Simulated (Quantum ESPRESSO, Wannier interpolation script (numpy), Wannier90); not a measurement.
# CoSi2: Hall response under strain, part 2 of 2

Aim: follow the Hall conductivities of CoSi2 as the cell is strained.

Quantum ESPRESSO and Wannier90; PBE, plane waves, spinors with spin–orbit coupling; Wannier interpolation.

So far. Step 6 (Berry-phase sums): On the meshes from coarse to fine the spin Hall component z:xy at 300 K reads 43, 33 and 35 (hbar/e) S/cm. The last step changes it by about 5 %. Step 7 (SCF on spinors, Quantum ESPRESSO): The run, held to time reversal, converged; its Fermi energy lies at 13.01 eV on this program's zero.

The database entry behind the starting cell differs from later determinations by our own check (0.1 to 0.3 % short, probably kX units), so it need not match the best structure at ambient conditions.

## Step 9: Berry-phase sums

Level of this step: Wannier interpolation of PBE plane-wave DFT on spinors with spin-orbit coupling, PseudoDojo norm-conserving fully relativistic potentials; rigid bands, intrinsic parts (Wannier interpolation script (numpy)).

The same sums are made on Wannier90's model.

Input file berry.in:

```
seed = w
model = wannier90
reduce_mesh = true
fermi_energy = 13.00909
temperature = 300
threads = 4
electrons = 17
meshes = 20 20 20  45 45 45  70 70 70
outer_window = -0.32 45.97
frozen_window = -0.32 16.01
broadening = 0.2
```

Run with:

```sh
$ python berry.py berry.in
```

Log:

```text
Wannier interpolation of Berry-phase quantities

 bands 70, functions 34, k-points 125 (5 5 5), neighbours 12
 states in the outer window: 64 to 68; frozen: 16 to 22
 subspace: Omega_I = 27.0887 A^2 [...]; least singular value of the projections 2.90e-01; [...]; share on the trial orbitals 0.9232
 total spread 50.3874 A^2
   n      centre (A)                     spread (A^2)
   1    0.0000    0.0000    0.0000     2.4207
   2    0.0000    0.0000    0.0000     2.4207
   3    0.0000    0.0000    0.0000     2.3313
   4    0.0000    0.0000    0.0000     2.3313
   5    0.0000    0.0000    0.0000     2.3673
   6    0.0000    0.0000    0.0000     2.3673
[...]
sums are averaged over 32 operations of the point group (16 with time reversal)
 Fermi level of the model for 17 electrons at 300 K: 12.9847 eV (-24 meV from the typed one)
 model ready after 8 s

 anomalous Hall conductivity at the Fermi level (S/cm)
   mesh            T = 0: yz          zx          xy    |  T: yz          zx          xy       seconds   points summed
   20   20   20          0.0         0.0         0.0  |         0.0         0.0         0.0       5.4      8000
   45   45   45          0.0         0.0         0.0  |         0.0         0.0         0.0       6.4      9375
   70   70   70          0.0         0.0         0.0  |         0.0         0.0         0.0      19.8     30500
 mesh 20 20 20: spin Hall z:xy x:yz y:zx      83.3      52.0      41.5; orbital    1099.7     934.3     870.9; Nernst   0.000   0.000   0.000
 mesh 45 45 45: spin Hall z:xy x:yz y:zx     110.5      87.4      77.9; orbital    1146.9     952.2     834.8; Nernst   0.000   0.000   0.000
 mesh 70 70 70: spin Hall z:xy x:yz y:zx      95.4      68.6      59.2; orbital    1119.0     942.0     852.6; Nernst   0.000   0.000   0.000
 largest part removed by the averaging on the shifted mesh 20 20 20 (noise of model and mesh): ahc 0, shc 12, ohc 82

 at the Fermi level, T = 300 K: states below 16.999, density of states 1.085 /eV a cell
[...]
plasma energies xx yy zz (eV):    6.340    6.340    5.865
[...]
spin Hall conductivity ((hbar/e) S/cm); rows current, columns field
   x         0.0        0.0        0.0
             0.0        0.0       68.6
             0.0      -59.2        0.0
   y         0.0        0.0      -68.6
             0.0        0.0        0.0
            59.2        0.0        0.0
   z         0.0       95.4        0.0
           -95.4        0.0        0.0
             0.0        0.0        0.0
 orbital (atom-centred) Hall conductivity ((hbar/e) S/cm); rows current, columns field
   x         0.0        0.0        0.0
             0.0        0.0      942.0
             0.0     -852.6        0.0
   y         0.0        0.0     -942.0
             0.0        0.0        0.0
           852.6        0.0        0.0
   z         0.0     1119.0        0.0
         -1119.0        0.0        0.0
             0.0        0.0        0.0
[...]
done after 40 s
```

It took 40 s on 4 threads of Arm Neoverse V1, shared host; peak memory 0.6 GiB; 2.4 min of CPU time.

Counting electrons on the dense mesh moves the Fermi energy by -24 meV from the typed one; the mesh and smearing of the self-consistent run and the miss of the model all enter. All sums of the script use the moved value.

The model follows the run's bands within 1.5 eV of the Fermi energy to 31 meV r.m.s. and 127 meV at worst, inside the 50 and 400 meV that were set as limits.

On the meshes from coarse to fine the spin Hall component z:xy at 300 K reads 83, 110 and 95 (hbar/e) S/cm. The last step changes it by about 16 %, so the sum is not converged.

## Step 10: The other members

The remaining members follow the same steps, on meshes that follow the cell. Their meshes and the values on the three meshes of the zone sum are listed; a run whose values don't stand shows the reason.

| run | SCF mesh | Wannier mesh | finest sum | spin Hall value on the three meshes |
| --- | --- | --- | --- | --- |
| axial strain -0.020 | 7×7×7 | 5×5×5 | 70×70×70 | 62, 66, 63 |
| axial strain +0.020 | 7×7×7 | 5×5×5 | 70×70×70 | 39, 40, 47 |
| axial strain +0.040 | 7×7×7 | 5×5×5 | 70×70×70 | 58, 41, 46 |

## Step 11: Trends

| run | spin Hall conductivity ((hbar/e) S/cm) | miss along the path near the Fermi energy, r.m.s. (eV) |
| --- | --- | --- |
| unstrained | 35 | 0.0249 |
| axial strain -0.040 | 95 | 0.0314 |
| axial strain -0.020 | 63 | 0.0291 |
| axial strain +0.020 | 47 | 0.0311 |
| axial strain +0.040 | 46 | 0.0329 |

The runs together, line z:xy. Table of spin Hall conductivity, z:xy by shift of the Fermi energy, zero at the neutral filling; values in (hbar/e) S/cm:

| shift of the Fermi energy (eV) | unstrained | axial strain -0.040 | axial strain -0.020 | axial strain +0.020 | axial strain +0.040 |
| --- | --- | --- | --- | --- | --- |
| -1.50 | 576 | 319 | 458 | 436 | 314 |
| -1.35 | 1589 | 1343 | 1447 | 1549 | 1326 |
| -1.20 | 818 | 740 | 779 | 862 | 862 |
| -1.05 | 548 | 522 | 529 | 535 | 522 |
| -0.90 | 508 | 467 | 484 | 511 | 541 |
| -0.75 | 443 | 369 | 409 | 507 | 567 |
| -0.60 | 325 | 217 | 266 | 426 | 279 |
| -0.45 | 174 | 138 | 153 | 141 | 133 |
| -0.30 | 50.7 | 104 | 88.2 | 54.4 | 76.5 |
| -0.15 | 37.4 | 91.1 | 68.4 | 46.9 | 53.2 |
| 0.00 | 34.7 | 95.4 | 62.7 | 46.9 | 45.8 |
| 0.15 | 35.4 | 98.4 | 62.5 | 45.7 | 42.7 |
| 0.30 | 39.4 | 125 | 64.5 | 41.1 | 42.1 |
| 0.45 | 54.1 | 195 | 112 | 41.5 | 43.7 |
| 0.60 | 119 | 71.1 | 198 | 61.6 | 49.3 |
| 0.75 | 159 | 28.3 | 66.3 | 189 | 95.4 |
| 0.90 | 70.6 | 24.2 | 37.9 | 163 | 224 |
| 1.05 | 38.6 | 13.4 | 44.8 | 94.4 | 130 |
| 1.20 | 38.3 | 8.4 | 41.5 | 47.4 | 59 |
| 1.35 | 85.6 | 53.5 | 69.2 | 39.7 | 106 |
| 1.50 | 28.4 | 33.8 | 56.5 | 35.8 | 83.1 |

The three components z:xy, x:yz and y:zx, in (ħ/e) S/cm:

| run | z:xy | x:yz | y:zx |
| --- | --- | --- | --- |
| unstrained | 35 | 35 | 35 |
| axial strain -0.040 | 95 | 69 | 59 |
| axial strain -0.020 | 63 | 57 | 51 |
| axial strain +0.020 | 47 | 52 | 70 |
| axial strain +0.040 | 46 | 87 | 108 |

## Step 12: Summary of results

| Quantity | Value |
| --- | --- |
| spin Hall conductivity z:xy, unstrained | 35 (hbar/e) S/cm |
| spin Hall conductivity z:xy, axial strain -0.040 | 95 (hbar/e) S/cm, in doubt |
| spin Hall conductivity z:xy, axial strain -0.020 | 63 (hbar/e) S/cm |
| spin Hall conductivity z:xy, axial strain +0.020 | 47 (hbar/e) S/cm, in doubt |
| spin Hall conductivity z:xy, axial strain +0.040 | 46 (hbar/e) S/cm, in doubt |

The component that moves most, y:zx, spans 35 to 108 (ħ/e) S/cm over the 5 runs whose values stand, and z:xy spans 35 to 95. Atoms moved with the cell and were not relaxed. In doubt for axial strain -0.040: the spin Hall value (not converged in the mesh). In doubt for axial strain +0.020: the spin Hall value (not converged in the mesh). In doubt for axial strain +0.040: the spin Hall value (not converged in the mesh). Axial strain changes the main axis by the stated share at fixed volume. Only the intrinsic part is computed; wherever there are carriers, scattering adds side-jump and skew parts of either sign.

[Logs and program files are shortened in this print: banners, set-up blocks, solver, clock and traceback lines can be left out without a mark of their own.]

[Logs are printed without paths, hosts, clocks, repeated set-up lines and the standing remarks that a program may print on its own settings, such as how far it seeks lower states.]

[Hosts, paths, dates, database ids (printed as entryN), source tags and the programs' standing remarks are cut or masked in the printed files.]

[Where a cell is said to come from a database of computed structures, the database is the Materials Project.]

[Lattice constants of own cells that a recipe calls measured were typed without a cited source.]

[This study's Quantum ESPRESSO runs used version 7.5.]
